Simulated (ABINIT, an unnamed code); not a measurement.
# Ho (P6_3/mmc): electron-phonon coupling, part 5 of 6

How strong is the electron-phonon coupling in Ho (P6_3/mmc)?

ABINIT 10.8.3; DFT PBEsol, scalar-relativistic, plane waves, PseudoDojo norm-conserving, 4f in core pseudopotentials (the lanthanide files made for PBE).

So far, electron-phonon coupling constant: step 10 (coupling on the Fermi surface) 0.974. Also logarithmic mean frequency weighted by the coupling (K): step 10 103. The relaxed cell has a = 3.518, c = 5.504 Å (conventional setting).

## 11. Electron-phonon sums

The same sum with Gaussians of 0.14 eV shows how far λ hangs on the way of summing.

Contents of eph.abi:

```
# electron-phonon driver
optdriver 7
eph_task 1
getwfk_filepath "nscfo_WFK"
getddb_filepath "all_DDB"
getdvdb_filepath "all_DVDB"
ddb_ngqpt 3 3 2
eph_intmeth 1
eph_fsmear 0.005
eph_fsewin 0.15
symdynmat 0
dipdip 0
dipquad 0
quadquad 0
ph_ngqpt 12 12 12
ph_nqshift 1
ph_qshift 0.0 0.0 0.0
ph_intmeth 1
ph_smear 3.0 meV
ph_ndivsm 8
ph_nqpath 8
ph_qpath 
    0.0 0.0 0.0
    0.5 0.0 0.0
    0.33333333 0.33333333 0.0
    0.0 0.0 0.0
    0.0 0.0 0.5
    0.5 0.0 0.5
    0.33333333 0.33333333 0.5
    0.0 0.0 0.5
prtphdos 0

# basis, mesh and filling
ecut 21.0
ixc -116133
ngkpt 18 18 12
nshiftk 1
shiftk 0.0 0.0 0.0
istwfk *1
occopt 7
tsmear 0.01
nband 18
nstep 100
diemac 1000000.0
prtebands 0
prtgsr 0

# cell and atoms
acell 3*1.0 Angstrom
rprim 
    3.517579182 0.0 0.0
    -1.758789591 3.046312932 0.0
    0.0 0.0 5.504339394
ntypat 1
znucl 67
natom 2
typat 1 1
xred 
    1/3 2/3 0.25
    2/3 1/3 0.75
pp_dirpath "./pseudo"
pseudos "Ho.upf"
```

The run is started by

```sh
$ OMP_NUM_THREADS=1 mpirun -n 4 abinit eph.abi > eph.log
```

eph.abo, the main output file:

```text
[banners, grids, parts of the stress and lines that vanish by symmetry left out]
- input  file    -> eph.abi
- output file    -> eph.abo
- root for input  files -> ephi
- root for output files -> epho

 Symmetries : space group P6_3/m m c (#194); Bravais hP (primitive hexag.)
================================================================================
 Values of the parameters that define the memory need of the present run
     intxc =       0    ionmov =       0      iscf =       7    lmnmax =       7
     lnmax =       7     mgfft =      45  mpssoang =       4    mqgrid =    3001
     natom =       2  nloc_mem =       1    nspden =       1   nspinor =       1
    nsppol =       1      nsym =      24    n1xccc =    2501    ntypat =       1
    occopt =       7   xclevel =       2
-    mband =          18        mffmem =           1         mkmem =          65
       mpw =        1854          nfft =       40500          nkpt =         259
================================================================================
================================================================================

--------------------------------------------------------------------------------
------------- Echo of variables that govern the present computation ------------
--------------------------------------------------------------------------------
-
- outvars: echo of selected default values
-   iomode0 =  0 , fftalg0 =312 , wfoptalg0 =  0
-
- outvars: echo of global parameters not present in the input file
-  max_nthreads =    1
-
 -outvars: echo values of preprocessed input variables --------
            acell      1.8897261259E+00  1.8897261259E+00  1.8897261259E+00 Bohr
              amu      1.64930320E+02
        ddb_ngqpt        3    3    2
           dipdip           0
          dipquad           0
             ecut      2.10000000E+01 Hartree
       eph_fsewin      1.50000000E-01 Hartree
       eph_fsmear      5.00000000E-03 Hartree
      eph_intmeth           1
-          fftalg         312
           istwfk        1    0    0    0    0    0    0    0    0    1
                         0    0    0    0    0    0    0    0    0    0
                         0    0    0    0    0    0    0    0    0    0
                         0    0    0    0    0    0    0    0    0    0
                         0    0    0    0    0    0    0    0    0    0
                       outvar_i_n : Printing only first  50 k-points.
              ixc     -116133
              kpt      0.00000000E+00  0.00000000E+00  0.00000000E+00
                       5.55555556E-02  0.00000000E+00  0.00000000E+00
                       1.11111111E-01  0.00000000E+00  0.00000000E+00
                       1.66666667E-01  0.00000000E+00  0.00000000E+00
                       [...]
                       outvar_i_n : Printing only first  50 k-points.
         kptrlatt       18    0    0      0   18    0      0    0   12
          kptrlen      1.19650703E+02
P           mkmem          65
            natom           2
            nband          18
            ngfft          30      30      45
             nkpt         259
            nstep         100
             nsym          24
           ntypat           1
              occ      2.000000  2.000000  2.000000  2.000000  2.000000  2.000000
                       2.000000  2.000000  2.000000  2.000000  2.000000  0.000000
                       0.000000  0.000000  0.000000  0.000000  0.000000  0.000000
                       2.000000  2.000000  2.000000  2.000000  2.000000  2.000000
                       [...]
                       prtocc : prtvol=0, do not print more k-points.
           occopt           7
        optdriver           7
       ph_intmeth        1
        ph_ndivsm           8
         ph_ngqpt       12   12   12
        ph_nqpath           8
         ph_smear      1.10247967E-04 Hartree
        prtebands           0
           prtgsr           0
         prtphdos           0
         quadquad           0
            rprim      3.5175791820E+00  0.0000000000E+00  0.0000000000E+00
                      -1.7587895910E+00  3.0463129320E+00  0.0000000000E+00
                       0.0000000000E+00  0.0000000000E+00  5.5043393940E+00
          spgroup         194
        symdynmat        0
           symrel      1  0  0   0  1  0   0  0  1      -1  0  0   0 -1  0   0  0 -1
                       0  1  0   1  0  0   0  0  1       0 -1  0  -1  0  0   0  0 -1
                       1  1  0  -1  0  0   0  0  1      -1 -1  0   1  0  0   0  0 -1
                      -1  0  0   1  1  0   0  0  1       1  0  0  -1 -1  0   0  0 -1
                       [...]
            tnons      0.0000000  0.0000000  0.0000000     0.0000000  0.0000000  0.0000000
                       0.0000000  0.0000000  0.5000000     0.0000000  0.0000000  0.5000000
                       0.0000000  0.0000000  0.5000000     0.0000000  0.0000000  0.5000000
                       0.0000000  0.0000000  0.0000000     0.0000000  0.0000000  0.0000000
                       [...]
            typat      1  1
              wtk        0.00026    0.00154    0.00154    0.00154    0.00154    0.00154
                         0.00154    0.00154    0.00154    0.00077    0.00154    0.00309
                         0.00309    0.00309    0.00309    0.00309    0.00309    0.00309
                         0.00154    0.00309    0.00309    0.00309    0.00309    0.00309
                       [...]
                       outvars : Printing only first  50 k-points.
           xangst      5.1842616860E-17  2.0308752880E+00  1.3760848485E+00
                       1.7587895910E+00  1.0154376440E+00  4.1282545455E+00
            xcart      9.7968347515E-17  3.8377980902E+00  2.6004234897E+00
                       3.3236306401E+00  1.9188990451E+00  7.8012704690E+00
             xred      3.3333333333E-01  6.6666666667E-01  2.5000000000E-01
                       6.6666666667E-01  3.3333333333E-01  7.5000000000E-01
            znucl       67.00000

================================================================================

 chkinp: Checking input parameters for consistency.

================================================================================
== DATASET  1 ==================================================================
-   mpi_nproc: 4, omp_nthreads: 1 (-1 if OMP is not activated)

--- !DatasetInfo
iteration_state: {dtset: 1, }
dimensions: {natom: 2, nkpt: 259, mband: 18, nsppol: 1, nspinor: 1, nspden: 1, mpw: 1854, }
cutoff_energies: {ecut:  21.0, pawecutdg:  -1.0, }
electrons: {nelect:   2.20000000E+01, charge:   0.00000000E+00, occopt:   7.00000000E+00, tsmear:   1.00000000E-02, }
meta: {optdriver: 7, eph_task: 1, }
...

 mkfilename: getwfk from: nscfo_WFK

 mkfilename: getddb from: all_DDB

 mkfilename: getdvdb from: all_DVDB

- Reading GS states from WFK file: nscfo_WFK
- Reading DDB from file: all_DDB
- Reading DVDB from file: all_DVDB

  ==== Info on the Cryst% object ====
 Real(R)+Recip(G) space primitive vectors, cartesian coordinates (Bohr,Bohr^-1):
 R(1)=  6.6472613  0.0000000  0.0000000  G(1)=  0.1504379  0.0868554  0.0000000
 R(2)= -3.3236306  5.7566971  0.0000000  G(2)=  0.0000000  0.1737107  0.0000000
 R(3)=  0.0000000  0.0000000 10.4016940  G(3)=  0.0000000  0.0000000  0.0961382
 Unit cell volume ucvol=  3.9803403E+02 bohr^3
 Angles (23,13,12)=  9.00000000E+01  9.00000000E+01  1.20000000E+02 degrees
 Time-reversal symmetry is present
 Reduced atomic positions [iatom, xred, symbol]:
    1)    0.3333333  0.6666667  0.2500000  Ho
    2)    0.6666667  0.3333333  0.7500000  Ho

 DDB file with 6 blocks has been read.
- Cannot find dielectric tensor and Born effective charges in DDB file: all_DDB
 Values initialized with zeros.
- Cannot find quadrupole tensor in DDB file: all_DDB
 Values initialized with zeros.
       Homogeneous q point set in the B.Z.
 Grid q points  :       18
  1)   0.00000000E+00  0.00000000E+00  0.00000000E+00
  2)   3.33333333E-01  0.00000000E+00  0.00000000E+00
  3)  -3.33333333E-01  0.00000000E+00  0.00000000E+00
  4)   0.00000000E+00  3.33333333E-01  0.00000000E+00
  5)   3.33333333E-01  3.33333333E-01  0.00000000E+00
  6)  -3.33333333E-01  3.33333333E-01  0.00000000E+00
  7)   0.00000000E+00 -3.33333333E-01  0.00000000E+00
  8)   3.33333333E-01 -3.33333333E-01  0.00000000E+00
  9)  -3.33333333E-01 -3.33333333E-01  0.00000000E+00
 10)   0.00000000E+00  0.00000000E+00  5.00000000E-01
 11)   3.33333333E-01  0.00000000E+00  5.00000000E-01
 12)  -3.33333333E-01  0.00000000E+00  5.00000000E-01
 13)   0.00000000E+00  3.33333333E-01  5.00000000E-01
 14)   3.33333333E-01  3.33333333E-01  5.00000000E-01
 15)  -3.33333333E-01  3.33333333E-01  5.00000000E-01
 16)   0.00000000E+00 -3.33333333E-01  5.00000000E-01
 17)   3.33333333E-01 -3.33333333E-01  5.00000000E-01
 18)  -3.33333333E-01 -3.33333333E-01  5.00000000E-01

 The interatomic forces have been obtained

--- Pseudopotential description ------------------------------------------------
- pspini: atom type   1  psp file is ./pseudo/Ho.upf

   1.22149356E+03                                ecore*ucvol(ha*bohr**3)
--------------------------------------------------------------------------------

 Linear tetrahedron method.
 Mesh step:  10.0 (meV) with npts: 6116
 From emin: -46.1 to emax:  15.1 (eV)
 Number of k-points in the IBZ: 259
 Fermi level:   6.95974409E+00 (eV)
 Total electron DOS at Fermi level in states/eV:   3.63830209E+00
 Total number of electrons at eF:   22.0

- Writing electron DOS to file: epho_EDOS

 ==== Fermi surface info ====
 FS integration done with gaussian method and broadening:  0.1 (meV)
 Total number of k-points in the full mesh: 3888
 For spin: 1
    Number of BZ k-points close to the Fermi surface: 3888 [100.0 %]
    Maximum number of bands crossing the Fermi level: 10
    min band: 9
    Max band: 18

 q-point =    0.000000E+00    0.000000E+00    0.000000E+00
 Mode number    Frequency (Ha)  Linewidth (Ha)  Lambda(q,n)
    1        0.000000E+00    0.000000E+00    0.000000E+00
    2        0.000000E+00    0.000000E+00    0.000000E+00
    3        0.000000E+00    0.000000E+00    0.000000E+00
    4        2.952698E-04    7.568464E-06    2.791067E-01
    5        2.952698E-04    7.568475E-06    2.791071E-01
    6        5.150174E-04    6.979858E-06    8.460645E-02

 q-point =    3.333333E-01    0.000000E+00    0.000000E+00
 Mode number    Frequency (Ha)  Linewidth (Ha)  Lambda(q,n)
    1        2.312808E-04    2.137048E-06    1.284505E-01
    2        2.472412E-04    1.976856E-06    1.039762E-01
    3        3.944058E-04    5.433958E-06    1.123131E-01
    4        4.105688E-04    3.889052E-06    7.417758E-02
    5        4.371701E-04    8.208163E-06    1.380848E-01
    6        4.982428E-04    3.194067E-06    4.136783E-02

 q-point =    3.333333E-01    3.333333E-01    0.000000E+00
 Mode number    Frequency (Ha)  Linewidth (Ha)  Lambda(q,n)
    1        3.666983E-04    7.960161E-06    1.903289E-01
    2        3.666983E-04    7.960157E-06    1.903288E-01
[...]
q-point =    0.000000E+00    0.000000E+00    5.000000E-01
 Mode number    Frequency (Ha)  Linewidth (Ha)  Lambda(q,n)
[...]
q-point =    3.333333E-01    0.000000E+00    5.000000E-01
 Mode number    Frequency (Ha)  Linewidth (Ha)  Lambda(q,n)
[...]
6        4.721906E-04    4.978414E-06    7.178885E-02

 q-point =    3.333333E-01    3.333333E-01    5.000000E-01
 Mode number    Frequency (Ha)  Linewidth (Ha)  Lambda(q,n)
    1        2.155099E-04    7.452890E-06    5.159305E-01
    2        2.155099E-04    7.452890E-06    5.159304E-01
    3        4.517807E-04    5.516528E-06    8.689826E-02
    4        4.517807E-04    5.516528E-06    8.689826E-02
    5        4.782175E-04    5.950649E-06    8.365930E-02
    6        4.782175E-04    5.950654E-06    8.365936E-02

 lambda=   0.7645

== END DATASET(S) ==============================================================
================================================================================

 -outvars: echo values of variables after computation
            acell      1.8897261259E+00  1.8897261259E+00  1.8897261259E+00 Bohr
           etotal      0.0000000000E+00
            fcart      0.0000000000E+00  0.0000000000E+00  0.0000000000E+00
           strten      0.0000000000E+00  0.0000000000E+00  0.0000000000E+00
================================================================================
```

Read from the output:

| Item | Value |
| --- | --- |
| electron-phonon coupling constant | 0.7645 |
| logarithmic mean frequency weighted by the coupling | 101.7 K |

Couplings of single modes at the solved wavevectors; frequencies and widths converted from Hartree. Mode couplings:

```csv
q (fractions),mode,frequency (cm⁻¹),lambda,linewidth (GHz)
0 0 0,4,64.8,0.2791,49.8
0 0 0,5,64.8,0.2791,49.8
0 0 0,6,113,0.0846,45.93
0.3333 0 0,1,50.8,0.1285,14.06
0.3333 0 0,2,54.3,0.104,13.01
0.3333 0 0,3,86.6,0.1123,35.75
0.3333 0 0,4,90.1,0.0742,25.59
0.3333 0 0,5,95.9,0.1381,54.01
0.3333 0 0,6,109.4,0.0414,21.02
0.3333 0.3333 0,1,80.5,0.1903,52.38
0.3333 0.3333 0,2,80.5,0.1903,52.38
0.3333 0.3333 0,3,81.8,0.143,40.62
0.3333 0.3333 0,4,81.8,0.143,40.62
0.3333 0.3333 0,5,96.5,0.0506,20.03
0.3333 0.3333 0,6,105.7,0.1048,49.74
0 0 0.5,1,47.6,0.0753,7.25
0 0 0.5,2,47.6,0.0753,7.25
0 0 0.5,3,47.6,0.0753,7.25
0 0 0.5,4,47.6,0.0753,7.25
0 0 0.5,5,84.1,0.102,30.62
0 0 0.5,6,84.1,0.102,30.62
0.3333 0 0.5,1,66.1,0.1774,32.92
0.3333 0 0.5,2,66.1,0.1774,32.92
0.3333 0 0.5,3,70.6,0.1368,28.99
0.3333 0 0.5,4,70.6,0.1368,28.99
0.3333 0 0.5,5,103.6,0.0718,32.76
0.3333 0 0.5,6,103.6,0.0718,32.76
0.3333 0.3333 0.5,1,47.3,0.5159,49.04
0.3333 0.3333 0.5,2,47.3,0.5159,49.04
0.3333 0.3333 0.5,3,99.2,0.0869,36.3
0.3333 0.3333 0.5,4,99.2,0.0869,36.3
0.3333 0.3333 0.5,5,105,0.0837,39.15
0.3333 0.3333 0.5,6,105,0.0837,39.15
```

The run also writes an interpolated α²F; it is smeared by 3 meV, which distorts soft spectra, and is not used here.

λ sums to 0.76 on the q mesh, where the acoustic modes at Γ count as zero, against 0.97 by tetrahedra; the strongest single coupling, 0.52, is that of mode 1 at q = (0.3333 0.3333 0.5).

## 12. Electron-phonon sums

The same sum with Gaussians of 0.27 eV shows how far λ hangs on the way of summing.

eph.abi: that of step 11 with these lines changed.

```diff
@@ -8,3 +8,3 @@
 eph_intmeth 1
-eph_fsmear 0.005
+eph_fsmear 0.01
 eph_fsewin 0.15
```

eph.abo, the main output file:

```text
[banners, grids, parts of the stress and lines that vanish by symmetry left out]
- input  file    -> eph.abi
- output file    -> eph.abo
- root for input  files -> ephi
[...]
Symmetries : space group P6_3/m m c (#194); Bravais hP (primitive hexag.)
[...]
mpw =        1854          nfft =       40500          nkpt =         259
[...]
== DATASET  1 ==================================================================
[...]
cutoff_energies: {ecut:  21.0, pawecutdg:  -1.0, }
[...]
Total number of k-points in the full mesh: 3888
[...]
lambda=   0.5801
[...]
fcart      0.0000000000E+00  0.0000000000E+00  0.0000000000E+00
           strten      0.0000000000E+00  0.0000000000E+00  0.0000000000E+00
================================================================================

[key lines of the parts left out:]
Fermi level:   6.95974409E+00 (eV)
```

Numbers from this step:

```
electron-phonon coupling constant                   : 0.5801
logarithmic mean frequency weighted by the coupling : 102.3 K
```

Couplings of single modes at the solved wavevectors; frequencies and widths converted from Hartree. Mode couplings:

```csv
q (fractions),mode,frequency (cm⁻¹),lambda,linewidth (GHz)
0 0 0,4,64.8,0.1583,28.24
0 0 0,5,64.8,0.1583,28.24
0 0 0,6,113,0.0682,37
0.3333 0 0,1,50.8,0.1018,11.15
0.3333 0 0,2,54.3,0.0914,11.44
0.3333 0 0,3,86.6,0.0779,24.81
0.3333 0 0,4,90.1,0.063,21.73
0.3333 0 0,5,95.9,0.1074,42
0.3333 0 0,6,109.4,0.0421,21.39
0.3333 0.3333 0,1,80.5,0.1386,38.13
0.3333 0.3333 0,2,80.5,0.1386,38.13
0.3333 0.3333 0,3,81.8,0.1096,31.14
0.3333 0.3333 0,4,81.8,0.1096,31.14
0.3333 0.3333 0,5,96.5,0.0478,18.92
0.3333 0.3333 0,6,105.7,0.0796,37.81
0 0 0.5,1,47.6,0.0578,5.56
0 0 0.5,2,47.6,0.0578,5.56
0 0 0.5,3,47.6,0.0578,5.56
0 0 0.5,4,47.6,0.0578,5.56
0 0 0.5,5,84.1,0.0629,18.89
0 0 0.5,6,84.1,0.0629,18.89
0.3333 0 0.5,1,66.1,0.1368,25.38
0.3333 0 0.5,2,66.1,0.1368,25.38
0.3333 0 0.5,3,70.6,0.0942,19.96
0.3333 0 0.5,4,70.6,0.0942,19.96
0.3333 0 0.5,5,103.6,0.0605,27.61
0.3333 0 0.5,6,103.6,0.0605,27.61
0.3333 0.3333 0.5,1,47.3,0.3797,36.09
0.3333 0.3333 0.5,2,47.3,0.3797,36.09
0.3333 0.3333 0.5,3,99.2,0.0664,27.73
0.3333 0.3333 0.5,4,99.2,0.0664,27.73
0.3333 0.3333 0.5,5,105,0.067,31.38
0.3333 0.3333 0.5,6,105,0.067,31.38
```

The run also writes an interpolated α²F; it is smeared by 3 meV, which distorts soft spectra, and is not used here.

λ sums to 0.58 on the q mesh, where the acoustic modes at Γ count as zero, against 0.97 by tetrahedra; the strongest single coupling, 0.38, is that of mode 1 at q = (0.3333 0.3333 0.5).

## 13. The ways of summing compared

On a dense enough mesh, tetrahedra and narrow Gaussians give the same coupling.

λ by way of summing:

```csv
Fermi-surface sums,lambda (q mesh),ω_log (K)
tetrahedra,0.9744,102.9
Gaussian 0.005 Ha,0.7645,101.7
Gaussian 0.01 Ha,0.5801,102.3
```

On the q mesh λ spans 0.58 to 0.97, so the value hangs on the way of summing and is not settled.

(Continued in part 6 of 6.)

[Host names and launcher messages were left out of these logs when they were recorded.]

[Logs are printed without paths, hosts, clocks, repeated set-up lines and the standing remarks that a program may print on its own settings, such as how far it seeks lower states.]

[Hosts, paths, dates, database ids (printed as entryN), source tags and the programs' standing remarks are cut or masked in the printed files.]
